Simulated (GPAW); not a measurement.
# CaF2 (Fluorite): dielectric function

Aim: the dielectric function of CaF2 (Fluorite), with and without local fields.

Calculated with GPAW 26.7.0; LDA and many-body steps on it, plane waves.

Report form: the programs' logs are mostly left out.

### Step 1. The starting structure

It takes space group Fm-3m (No. 225, cubic). Conventional cell: a = 5.462 Å, b = 5.462 Å, c = 5.462 Å, α = 90.00°, β = 90.00°, γ = 90.00°. Nearest to Ca lie 8 F at 2.37 Å. Nearest to F lie 4 Ca at 2.37 Å. Farther neighbours and most contacts between anions are not listed.

Coordinates:

```
Ca F
1.0
     0.00000    2.73100    2.73100
     2.73100    0.00000    2.73100
     2.73100    2.73100    0.00000
Ca F
1 2
Direct
  0.00000 0.00000 0.00000
  0.25000 0.25000 0.25000
  0.75000 0.75000 0.75000
```

The cell and positions come from the Crystallography Open Database and are kept as given unless a step says otherwise.

### Step 2. Empty states on the mesh, 10×10×10 mesh, 54 bands

This step: GPAW 26.7.0; DFT, LDA, plane waves, PAW.

The sums over transitions need many empty states on a uniform mesh; this step solves for them.

File run.py:

```python
import json
import numpy as np
from gpaw.mpi import world
from gpaw import GPAW

calc = GPAW('gs.gpw').fixed_density(kpts={'size': (10, 10, 10), 'gamma': True},
    nbands=63,
    convergence={'bands': 54},
    txt='nscf.txt')
calc.write('full.gpw', mode='all')
res = {}
kpts = calc.get_ibz_k_points()
res['kpts'] = kpts
res['eigenvalues'] = [calc.get_eigenvalues(kpt=k) for k in range(len(kpts))]
res['n_electrons'] = calc.get_number_of_electrons()

if world.rank == 0:
    with open('result.json', 'w') as f:
        json.dump(res, f, default=lambda x: x.tolist())
```

Run with:

```sh
$ mpirun -n 4 gpaw python run.py
```

Elapsed: 27 s, on 4 MPI ranks of Arm Neoverse V1, shared host; peak memory 0.75 GiB.

This step gave:

```
gap                                                           : 6.897 eV
k of the valence top                                          : 0.5, 0.5, 0
k of the conduction bottom                                    : 0, 0, 0
least direct gap                                              : 7.159 eV
k points computed                                             : 47
lowest point of the top converged band, above the valence top : 51.5544 eV
```

On this mesh the gap is 6.897 eV.

### Step 3. RPA response

The response function is computed on a frequency grid, with local fields up to the given cutoff.

This step: linear response, RPA, on LDA, plane waves, PAW.

File run.py:

```python
import json
import numpy as np
from gpaw.mpi import world
from gpaw.response.df import DielectricFunction

df = DielectricFunction('full.gpw',
    ecut=50,
    nbands=54,
    eta=0.2,
    frequencies={'type': 'nonlinear', 'domega0': 0.05, 'omega2': 10.0},
    intraband=False,
    txt='df.txt')
res = {'optical': {}, 'eels': []}
for d in 'x':
    y0, y = df.get_dielectric_function(direction=d, xc='RPA', filename=None)
    res['optical'][d] = [y0.real, y0.imag, y.real, y.imag]
res['w'] = df.get_frequencies()
for q_c in [[0.1, 0, 0], [0.2, 0, 0], [0.5, 0, 0], [0.8, 0, 0], [1.2, 0, 0]]:
    res['eels'].append(df.get_eels_spectrum(q_c=q_c, xc='RPA', filename=None))

if world.rank == 0:
    with open('result.json', 'w') as f:
        json.dump(res, f, default=lambda x: x.tolist())
```

Run with:

```sh
$ mpirun -n 4 gpaw python run.py
```

Run time: 43 s. Hardware: 4 MPI ranks; peak memory 0.97 GiB; 2.8 min of CPU time.

This step gave:

```yaml
eps_at_zero_frequency: 2.263
the_same_without_local_fields: 2.392
```

The static value is 2.26.

The ε₂ has structure finer than the step of the table below, so its rows give means over 2 eV, whole bins alone (the curve runs from 0 to 39.8 eV). Peaks (eV: height): xx, no local fields 10.2: 4.32, 22.2: 1.76, 26.4: 3.36; xx, local fields 10.4: 4.16, 22.4: 1.40, 32.2: 1.60.

RPA, broadening 0.2 eV. The ε₂ by photon energy; means over each step:

```csv
photon energy (eV),"xx, no local fields","xx, local fields"
2,0.00752,0.00701
4,0.0196,0.0183
6,0.0605,0.0575
8,0.592,0.569
10,3.31,3.13
12,2.00,1.94
14,0.511,0.499
16,0.657,0.607
18,0.652,0.566
20,0.683,0.562
22,1.32,1.05
24,1.12,0.685
26,2.58,0.690
28,1.76,0.879
30,0.567,1.02
32,0.333,1.30
34,0.279,0.729
36,0.295,0.436
38,0.216,0.275
```

The loss function, xx has structure finer than the step of the table below, so its rows give means over 1 eV, whole bins alone (the curve runs from 0 to 39.8 eV). Peaks (eV: height): 13.2: 1.41, 23.0: 0.602, 35.4: 1.31.

Optical limit, local fields. The loss function, xx by energy loss; means over each step:

| energy loss (eV) | loss function, xx |
| --- | --- |
| 1 | 6.3e-4 |
| 2 | 0.00131 |
| 3 | 0.00208 |
| 4 | 0.00306 |
| 5 | 0.00441 |
| 6 | 0.00676 |
| 7 | 0.0179 |
| 8 | 0.0475 |
| 9 | 0.0653 |
| 10 | 0.148 |
| 11 | 0.315 |
| 12 | 0.510 |
| 13 | 1.09 |
| 14 | 0.518 |
| 15 | 0.351 |
| 16 | 0.348 |
| 17 | 0.339 |
| 18 | 0.300 |
| 19 | 0.275 |
| 20 | 0.240 |
| 21 | 0.219 |
| 22 | 0.311 |
| 23 | 0.557 |
| 24 | 0.424 |
| 25 | 0.368 |
| 26 | 0.361 |
| 27 | 0.338 |
| 28 | 0.357 |
| 29 | 0.417 |
| 30 | 0.516 |
| 31 | 0.481 |
| 32 | 0.473 |
| 33 | 0.883 |
| 34 | 1.25 |
| 35 | 1.28 |
| 36 | 1.19 |
| 37 | 0.990 |
| 38 | 0.641 |
| 39 | 0.506 |

The -Im 1/eps(q) has structure finer than the step of the table below, so its rows give means over 1 eV, whole bins alone (the curve runs from 0 to 39.8 eV). Peaks (eV: height): q = 0.199 1/A 13.2: 1.35, 23.0: 0.572, 35.4: 1.33; q = 0.398 1/A 13.2: 1.17, 23.2: 0.526, 35.4: 1.21; q = 0.996 1/A 13.4: 0.592, 24.2: 0.460, 30.2: 0.480, 35.4: 0.921; q = 1.594 1/A 19.6: 0.271, 25.0: 0.401, 29.8: 0.430, 35.6: 0.593; q = 2.391 1/A 13.2: 0.112, 29.8: 0.276, 35.4: 0.405.

RPA, local fields; q along the first reciprocal vector. Table of -Im 1/eps(q) by energy loss; means over each step:

```
energy loss (eV)  q = 0.199 1/A  q = 0.398 1/A  q = 0.996 1/A  q = 1.594 1/A  q = 2.391 1/A
               1         6.2e-4         6.0e-4         4.6e-4         3.1e-4         1.5e-4
               2        0.00129        0.00124         9.5e-4         6.5e-4         3.0e-4
               3        0.00206        0.00197        0.00152        0.00103         4.8e-4
               4        0.00302        0.00288        0.00222        0.00150         6.8e-4
               5        0.00434        0.00414        0.00318        0.00215         9.5e-4
               6        0.00660        0.00621        0.00471        0.00317        0.00133
               7         0.0164         0.0134        0.00804        0.00543        0.00209
               8         0.0463         0.0429         0.0288         0.0210        0.00618
               9         0.0667         0.0732         0.0968         0.0714         0.0184
              10          0.148          0.154          0.136         0.0896         0.0332
              11          0.299          0.279          0.231          0.137         0.0666
              12          0.498          0.489          0.356          0.242         0.0775
              13           1.06          0.946          0.484          0.216         0.0975
              14          0.543          0.537          0.361          0.172         0.0664
              15          0.351          0.322          0.214          0.146         0.0544
              16          0.343          0.315          0.202          0.173         0.0773
              17          0.343          0.343          0.281          0.174         0.0774
              18          0.304          0.306          0.264          0.202         0.0967
              19          0.278          0.286          0.297          0.241          0.123
              20          0.245          0.257          0.273          0.247          0.125
              21          0.218          0.219          0.207          0.192          0.119
              22          0.309          0.302          0.231          0.174         0.0965
              23          0.532          0.489          0.337          0.243          0.123
              24          0.420          0.443          0.444          0.294          0.177
              25          0.366          0.386          0.406          0.387          0.202
              26          0.355          0.363          0.343          0.340          0.230
              27          0.340          0.354          0.355          0.326          0.252
              28          0.352          0.356          0.322          0.309          0.257
              29          0.404          0.383          0.336          0.322          0.235
              30          0.508          0.479          0.444          0.402          0.261
              31          0.474          0.441          0.361          0.325          0.218
              32          0.469          0.396          0.319          0.275          0.196
              33          0.870          0.667          0.494          0.310          0.218
              34           1.24           1.02          0.728          0.451          0.304
              35           1.30           1.17          0.893          0.566          0.376
              36           1.20           1.14          0.879          0.583          0.371
              37           1.01           1.02          0.782          0.574          0.336
              38          0.671          0.726          0.678          0.532          0.324
              39          0.522          0.575          0.620          0.522          0.377
```

### Step 4. ALDA response

This step: linear response, ALDA, on LDA, plane waves, PAW.

run.py, as its differences from that of step 3:

```diff
@@ -14,7 +14,7 @@
 for d in 'x':
-    y0, y = df.get_dielectric_function(direction=d, xc='RPA', filename=None)
+    y0, y = df.get_dielectric_function(direction=d, xc='ALDA', filename=None)
     res['optical'][d] = [y0.real, y0.imag, y.real, y.imag]
 res['w'] = df.get_frequencies()
-for q_c in [[0.1, 0, 0], [0.2, 0, 0], [0.5, 0, 0], [0.8, 0, 0], [1.2, 0, 0]]:
-    res['eels'].append(df.get_eels_spectrum(q_c=q_c, xc='RPA', filename=None))
+for q_c in [[0.5, 0, 0]]:
+    res['eels'].append(df.get_eels_spectrum(q_c=q_c, xc='ALDA', filename=None))
```

Run with:

```sh
$ mpirun -n 4 gpaw python run.py
```

The job ended after 13 s (4 MPI ranks; peak memory 0.98 GiB; 51 s of CPU time).

Numbers from this step:

* ε at zero frequency: 2.323
* the same without local fields: 2.392

The static value is 2.32.

The ε₂ has structure finer than the step of the table below, so its rows give means over 1 eV, whole bins alone (the curve runs from 0 to 39.8 eV). Peaks (eV: height): xx, no local fields 10.2: 4.32, 22.2: 1.76, 26.4: 3.36; xx, local fields 10.2: 4.09, 22.2: 1.70, 28.6: 2.23.

ALDA, broadening 0.2 eV. Table of ε₂ by photon energy; means over each step:

```
photon energy (eV)  xx, no local fields  xx, local fields
                 1              0.00350           0.00334
                 2              0.00741           0.00707
                 3               0.0123            0.0117
                 4               0.0191            0.0183
                 5               0.0302            0.0289
                 6               0.0533            0.0512
                 7                0.182             0.179
                 8                0.584             0.573
                 9                 1.39              1.30
                10                 3.89              3.66
                11                 3.19              3.15
                12                 2.08              2.05
                13                0.853             0.847
                14                0.444             0.438
                15                0.594             0.580
                16                0.664             0.635
                17                0.685             0.653
                18                0.618             0.584
                19                0.659             0.626
                20                0.665             0.643
                21                0.825             0.785
                22                 1.55              1.48
                23                 1.11              1.07
                24                 1.02             0.745
                25                 1.60             0.836
                26                 2.82             0.918
                27                 2.85              1.20
                28                 1.74              1.59
                29                0.752              2.04
                30                0.556              1.58
                31                0.444              1.22
                32                0.322             0.733
                33                0.273             0.444
                34                0.288             0.377
                35                0.266             0.327
                36                0.307             0.303
                37                0.282             0.271
                38                0.200             0.205
                39                0.250             0.231
```

### Step 5. RPA response, local-field cutoff (10×10×10 mesh, 54 bands, screening to 100 eV, broadening 0.2 eV)

This step: linear response, RPA, on LDA, plane waves, PAW.

run.py, as its differences from that of step 4:

```diff
@@ -6,3 +6,3 @@
 df = DielectricFunction('full.gpw',
-    ecut=50,
+    ecut=100,
     nbands=54,
@@ -14,3 +14,3 @@
 for d in 'x':
-    y0, y = df.get_dielectric_function(direction=d, xc='ALDA', filename=None)
+    y0, y = df.get_dielectric_function(direction=d, xc='RPA', filename=None)
     res['optical'][d] = [y0.real, y0.imag, y.real, y.imag]
@@ -18,3 +18,3 @@
 for q_c in [[0.5, 0, 0]]:
-    res['eels'].append(df.get_eels_spectrum(q_c=q_c, xc='ALDA', filename=None))
+    res['eels'].append(df.get_eels_spectrum(q_c=q_c, xc='RPA', filename=None))
```

Run with:

```sh
$ mpirun -n 4 gpaw python run.py
```

Elapsed: 14 s, on 4 MPI ranks; peak memory 1.3 GiB; 56 s of CPU time.

This step gave:

| Quantity | Value |
| --- | --- |
| ε at zero frequency | 2.236 |
| the same without local fields | 2.392 |

The static value is 2.24.

The ε₂ has structure finer than the step of the table below, so its rows give means over 1 eV, whole bins alone (the curve runs from 0 to 39.8 eV). Peaks (eV: height): xx, no local fields 10.2: 4.32, 22.2: 1.76, 26.4: 3.36; xx, local fields 10.4: 4.06, 22.4: 1.41, 33.0: 1.38.

RPA, broadening 0.2 eV. The ε₂ by photon energy; means over each step:

```csv
photon energy (eV),"xx, no local fields","xx, local fields"
1,0.00350,0.00318
2,0.00741,0.00673
3,0.0123,0.0112
4,0.0191,0.0174
5,0.0302,0.0276
6,0.0533,0.0488
7,0.182,0.170
8,0.584,0.545
9,1.39,1.22
10,3.89,3.56
11,3.19,3.02
12,2.08,1.98
13,0.853,0.861
14,0.444,0.437
15,0.594,0.568
16,0.664,0.610
17,0.685,0.614
18,0.618,0.529
19,0.659,0.548
20,0.665,0.540
21,0.825,0.617
22,1.55,1.16
23,1.11,1.01
24,1.02,0.654
25,1.60,0.657
26,2.82,0.636
27,2.85,0.661
28,1.74,0.713
29,0.752,0.825
30,0.556,0.853
31,0.444,0.745
32,0.322,0.875
33,0.273,1.28
34,0.288,0.988
35,0.266,0.735
36,0.307,0.557
37,0.282,0.411
38,0.200,0.301
39,0.250,0.352
```

### Step 6. RPA response, fewer bands (10×10×10 mesh, 17 bands, screening to 50 eV, broadening 0.2 eV)

run.py, as its differences from that of step 5:

```diff
@@ -6,4 +6,4 @@
 df = DielectricFunction('full.gpw',
-    ecut=100,
-    nbands=54,
+    ecut=50,
+    nbands=17,
     eta=0.2,
@@ -17,3 +17,3 @@
 res['w'] = df.get_frequencies()
-for q_c in [[0.5, 0, 0]]:
+for q_c in []:
     res['eels'].append(df.get_eels_spectrum(q_c=q_c, xc='RPA', filename=None))
```

Run with:

```sh
$ mpirun -n 4 gpaw python run.py
```

It took 4.8 s on 4 MPI ranks; peak memory 0.93 GiB.

Numbers from this step:

| Item | Value |
| --- | --- |
| ε at zero frequency | 1.851 |
| the same without local fields | 1.900 |

### Step 7. RPA response, scissors (10×10×10 mesh, 54 bands, screening to 50 eV, broadening 0.2 eV)

run.py, as its differences from that of step 6:

```diff
@@ -7,3 +7,3 @@
     ecut=50,
-    nbands=17,
+    nbands=54,
     eta=0.2,
@@ -11,2 +11,3 @@
     intraband=False,
+    eshift=1.5,
     txt='df.txt')
```

Run with:

```sh
$ mpirun -n 4 gpaw python run.py
```

It took 7.9 s on 4 MPI ranks; peak memory 0.97 GiB.

Numbers from this step:

| Item | Value |
| --- | --- |
| ε at zero frequency | 2.142 |
| the same without local fields | 2.257 |

The static value is 2.14.

### Step 8. RPA response, q off the mesh (10×10×10 mesh, 54 bands, screening to 30 eV, broadening 0.2 eV)

run.py, as its differences from that of step 7:

```diff
@@ -6,3 +6,3 @@
 df = DielectricFunction('full.gpw',
-    ecut=50,
+    ecut=30,
     nbands=54,
@@ -11,3 +11,2 @@
     intraband=False,
-    eshift=1.5,
     txt='df.txt')
@@ -18,3 +17,3 @@
 res['w'] = df.get_frequencies()
-for q_c in []:
+for q_c in [[0.137, 0, 0]]:
     res['eels'].append(df.get_eels_spectrum(q_c=q_c, xc='RPA', filename=None))
```

Run with:

```sh
$ mpirun -n 4 gpaw python run.py
```

Run time: 18 s. Hardware: 4 MPI ranks; peak memory 0.95 GiB.

The run stopped with an error after 18 s.

The program's words: ValueError: Requested k-point is not on the grid. Please check that your q-points of interest are commensurate with the k-point grid.

The fault put into this input: q off the mesh.

### Step 9. The runs together

Times are wall times on 4 MPI ranks of Arm Neoverse V1, shared host, good to a factor of about two.

| run | ε(0) | without local fields | time |
| --- | --- | --- | --- |
| RPA response | 2.26 | 2.39 | 43 s |
| ALDA response | 2.32 | 2.39 | 13 s |
| RPA response, local-field cutoff (10×10×10 mesh, 54 bands, screening to 100 eV, broadening 0.2 eV) | 2.24 | 2.39 | 14 s |
| RPA response, fewer bands (10×10×10 mesh, 17 bands, screening to 50 eV, broadening 0.2 eV) | 1.85 | 1.90 | 4.8 s |
| RPA response, scissors (10×10×10 mesh, 54 bands, screening to 50 eV, broadening 0.2 eV) | 2.14 | 2.26 | 7.9 s |

### Step 10. What came out

```yaml
rpa_response: ε(0) 2.26
alda_response: ε(0) 2.32
rpa_response_local_field_cutoff_10x10x10_mesh_54_bands_screening_to_100_ev_broadening_0p2_ev: ε(0) 2.24
rpa_response_fewer_bands_10x10x10_mesh_17_bands_screening_to_50_ev_broadening_0p2_ev: ε(0) 1.85
rpa_response_scissors_10x10x10_mesh_54_bands_screening_to_50_ev_broadening_0p2_ev: ε(0) 2.14
```

**Reading.** In the optical limit the electronic ε(0) is 2.26, against 2.39 without local fields. ALDA response: ε(0) = 2.32. RPA response, local-field cutoff (10×10×10 mesh, 54 bands, screening to 100 eV, broadening 0.2 eV): ε(0) = 2.24. RPA response, fewer bands (10×10×10 mesh, 17 bands, screening to 50 eV, broadening 0.2 eV): ε(0) = 1.85. RPA response, scissors (10×10×10 mesh, 54 bands, screening to 50 eV, broadening 0.2 eV): ε(0) = 2.14. ε(0) converges slowly with a Γ-centred mesh, and this one is not shown settled. Unless a shift is named, the levels are those of the density functional, and only a kernel with a long-range part can bind an exciton.

[Paths, hosts, dates, memory and timing lines, banners, echoed tables and standing remarks are left out of the program output.]

[Logs are printed without paths, hosts, clocks, repeated set-up lines and the standing remarks that a program may print on its own settings, such as how far it seeks lower states.]

[Runs of the session that timed out or met a known fault of the program may be left out.]

[Hosts, paths, dates, database ids (printed as entryN), source tags and the programs' standing remarks are cut or masked in the printed files.]
